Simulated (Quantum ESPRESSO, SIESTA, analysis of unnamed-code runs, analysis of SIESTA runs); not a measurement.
# Where S_As puts its levels in AlAs (F-43m) (SIESTA), part 2 of 2

Question: at which Fermi levels does S_As in AlAs (F-43m) change its charge? Model: a cell of 54 host atoms with 1 As taken out and 1 S put in.

SIESTA 5.4.2; SIESTA numerical-orbital DFT, PBEsol, DZP basis, PseudoDojo 0.4.1 potentials converted to PSML; charged supercells in a uniform background, point-charge correction with alignment at far sites.

So far. Step 2 (Band edges): The gap at this level is 1.52 eV.

## (3) Relaxing each charge state (continued)

Level of this step: SIESTA numerical-orbital DFT, PBEsol, DZP basis, PseudoDojo 0.4.1 potentials converted to PSML; relaxation of all atoms of a defect supercell (SIESTA).

Energies on the run's own zero. States near gap, by row:

| spin | k | band | energy (eV) | filled by count |
| --- | --- | --- | --- | --- |
| up | 0 | 235 | -5.9 | 1 |
| up | 0 | 236 | -5.899 | 1 |
| up | 0 | 237 | -5.52 | 1 |
| up | 0 | 238 | -5.519 | 1 |
| up | 0 | 239 | -3.623 | 1 |
| up | 0 | 240 | -3.396 | 0 |
| up | 0 | 241 | -3.392 | 0 |
| up | 0 | 242 | -3.282 | 0 |
| up | 0 | 243 | -3.082 | 0 |
| up | 1 | 235 | -6.036 | 1 |
| up | 1 | 236 | -5.911 | 1 |
| up | 1 | 237 | -5.821 | 1 |
| up | 1 | 238 | -5.64 | 1 |
| up | 1 | 239 | -3.726 | 1 |
| up | 1 | 240 | -3.154 | 0 |
| up | 1 | 241 | -3.006 | 0 |
| up | 1 | 242 | -2.909 | 0 |
| up | 1 | 243 | -2.782 | 0 |
| down | 0 | 234 | -6.042 | 1 |
| down | 0 | 235 | -5.895 | 1 |
| down | 0 | 236 | -5.893 | 1 |
| down | 0 | 237 | -5.515 | 1 |
| down | 0 | 238 | -5.515 | 1 |
| down | 0 | 239 | -3.517 | 0 |
| down | 0 | 240 | -3.319 | 0 |
| down | 0 | 241 | -3.316 | 0 |
| down | 0 | 242 | -3.22 | 0 |
| down | 1 | 234 | -6.045 | 1 |
| down | 1 | 235 | -6.03 | 1 |
| down | 1 | 236 | -5.905 | 1 |
| down | 1 | 237 | -5.815 | 1 |
| down | 1 | 238 | -5.635 | 1 |
| down | 1 | 239 | -3.643 | 0 |
| down | 1 | 240 | -3.085 | 0 |
| down | 1 | 241 | -2.942 | 0 |
| down | 1 | 242 | -2.844 | 0 |

The states that were run, at 2×2×2 shifted by half a step, on 1 MPI rank of Intel Xeon Platinum 8259CL at 2.50GHz (Skylake/Cascade Lake), shared host:

| charge | moment (μB) | outcome | structures computed | largest displacement of a host atom from its site (Å) | lowest empty less highest filled level (eV) |
| --- | --- | --- | --- | --- | --- |
| −1 | 0 | converged | 5 | 0.02 | 0.19 |
| +1 | 0 | converged | 6 | 0.03 | 1.83 |
| 0 | 1 | converged | 5 | 0.02 | -0.02 |

At charge 0 filled and empty levels, counted over both spins and all k-points, touch or overlap: the last carrier shares a level or a band, or the held moment keeps an electron of one spin above an empty level of the other.

Against the host's sites the lattice moves most at charge +1 (0.03 Å); the smallest move among the states is 0.02 Å.

## (4) Corrections and levels

A charged cell interacts with its images and the background. The point-charge term, screened by the static dielectric constant, takes that out, and the potential far from the defect is aligned with the host's. Chemical potentials: Al (fcc), As (grey arsenic (A7)) and S (S12 rings, Pnnm; not the stable S8 form), run alike.

By state, in eV; the first energy still holds the atoms taken out or put in:

| charge | moment (μB) | energy over the host, electrons at the valence top | point-charge term | potential shift at far sites | its spread | correction |
| --- | --- | --- | --- | --- | --- | --- |
| −1 | 0 | 2584.51 | 0.153 | 0.084 | 0.022 | 0.069 |
| 0 | 1 | 2582.74 | 0.000 | - | - | 0.000 |
| +1 | 0 | 2580.99 | 0.153 | 0.009 | 0.015 | 0.163 |

Potentials at atomic sites for charge −1, some of the atoms; distances and the model charge refer to the site on which the defect was built:

| atom | distance from that site (Å) | potential less the host's (eV) | point-charge model (eV) |
| --- | --- | --- | --- |
| Al29 | 2.461 | -0.166 | 0.170 |
| As26 | 4.012 | -0.032 | 0.010 |
| As32 | 4.017 | -0.021 | 0.010 |
| As34 | 4.035 | -0.029 | 0.009 |
| Al17 | 4.723 | 0.037 | -0.023 |
| Al15 | 4.732 | 0.031 | -0.023 |
| As18 | 5.697 | 0.022 | -0.052 |
| Al9 | 6.202 | 0.025 | -0.043 |
| As2 | 6.969 | 0.032 | -0.052 |
| As52 | 6.971 | 0.007 | -0.052 |
| Al13 | 7.398 | 0.044 | -0.063 |

Over the charge states the far sites scatter by a standard deviation of up to 0.02 eV about the model once its mean shift is taken off, which is the uncertainty of the alignment.

Limit set by the element alone; other compounds of these elements are not counted. Chemical potentials from the elements' reference states: Al 0.00 eV, As -1.01 eV, S 0.00 eV. Formation energies (Al-rich), with the Fermi level at the valence top and at the conduction bottom (gap 1.52 eV):

| charge | at valence top (eV) | at conduction bottom (eV) | correction included (eV) |
| --- | --- | --- | --- |
| +1 | -2.20 | -0.69 | 0.16 |
| 0 | -0.62 | -0.62 | 0.00 |
| −1 | 1.22 | -0.30 | 0.07 |

```
Fermi level (eV)  lowest formation energy (eV)
            0.00                         -2.20
            0.14                         -2.07
            0.28                         -1.93
            0.41                         -1.79
            0.55                         -1.65
            0.69                         -1.52
            0.83                         -1.38
            0.97                         -1.24
            1.10                         -1.10
            1.24                         -0.96
            1.38                         -0.83
            1.52                         -0.69
```

Limit set by the element alone; other compounds of these elements are not counted. Chemical potentials from the elements' reference states: As 0.00 eV, Al -1.01 eV, S 0.00 eV. Formation energies (As-rich), with the Fermi level at the valence top and at the conduction bottom (gap 1.52 eV):

| charge | at valence top (eV) | at conduction bottom (eV) | correction included (eV) |
| --- | --- | --- | --- |
| +1 | -1.20 | 0.32 | 0.16 |
| 0 | 0.39 | 0.39 | 0.00 |
| −1 | 2.23 | 0.71 | 0.07 |

Fermi level (eV), lowest formation energy (eV) and a bar from the least value:
```
     0.00      -1.20 
     0.14      -1.06 ###
     0.28      -0.92 #####
     0.41      -0.78 ########
     0.55      -0.65 ###########
     0.69      -0.51 ##############
     0.83      -0.37 ################
     0.97      -0.23 ###################
     1.10      -0.09 ######################
     1.24       0.04 #########################
     1.38       0.18 ###########################
     1.52       0.32 ##############################
```

So at this level: (+1/0) at 1.58 eV (1.75 without the correction) and (0/−1) at 1.84 eV (1.77 without the correction), in a gap of 1.52 eV. (+1/0) and (0/−1) lie outside the gap, so the charge beyond is not the lowest at any Fermi level in the gap, within the error of the correction.

Charge transition levels, in eV, zero at the valence-band top of the host:

|  | conduction bottom | valence top |
| --- | --- | --- |
| S_As | 1.52 | 0.00 |

|  | level | energy (eV) |
| --- | --- | --- |
| S_As | (+1/0) | 1.58 |
| S_As | (0/−1) | 1.84 |

## (5) Results

| Item | Value |
| --- | --- |
| gap of the host (SIESTA, PBEsol) | 1.52 eV |
| level (plus 1/0), SIESTA, PBEsol, DZP, 2×2×2 | 1.58 eV above the valence top, near a band edge before or after the correction |

At the level trusted most (SIESTA, PBEsol, DZP, 2×2×2) no transition falls inside the gap of 1.52 eV: charge +1 is lowest across it. Of the charges placed (−1, 0 and +1), +1 is the lowest from 0.02 eV above the valence top to 0.02 eV below the conduction bottom, a gap of 1.52 eV. (+1/0) and (0/−1) reach a band edge before or after the correction; the carrier may then sit in a band, where the point-charge correction doesn't apply and the value depends on how these k-points fill the band, which is not corrected here. Only the charges −1, 0 and +1 were placed; others may be stable too. Compounds of S with the host's elements are not counted; they lower the chemical potential of the dopant and raise these formation energies. What this leaves open: PBEsol makes the gap too small and tends to spread out bound carriers.

[Logs are printed without paths, hosts, clocks, repeated set-up lines and the standing remarks that a program may print on its own settings, such as how far it seeks lower states.]

[Hosts, paths, dates, database ids (printed as entryN), source tags and the programs' standing remarks are cut or masked in the printed files.]

[For some hosts the program warned that the k-mesh of the response run may be too coarse for force constants and the static dielectric constant; such warnings are not shown here.]

[Charge tables in the logs are Mulliken or Hirshfeld populations, whose sizes and signs can differ; where basis functions stand at a vacancy, SIESTA counts their charge against the missing atom's valence.]

[In relaxation paths of CP2K, step 0 can be the structure after the first move, since the trajectory file begins there, and the last row can be the final structure solved once more.]

[This study's Quantum ESPRESSO runs used version 7.5.]
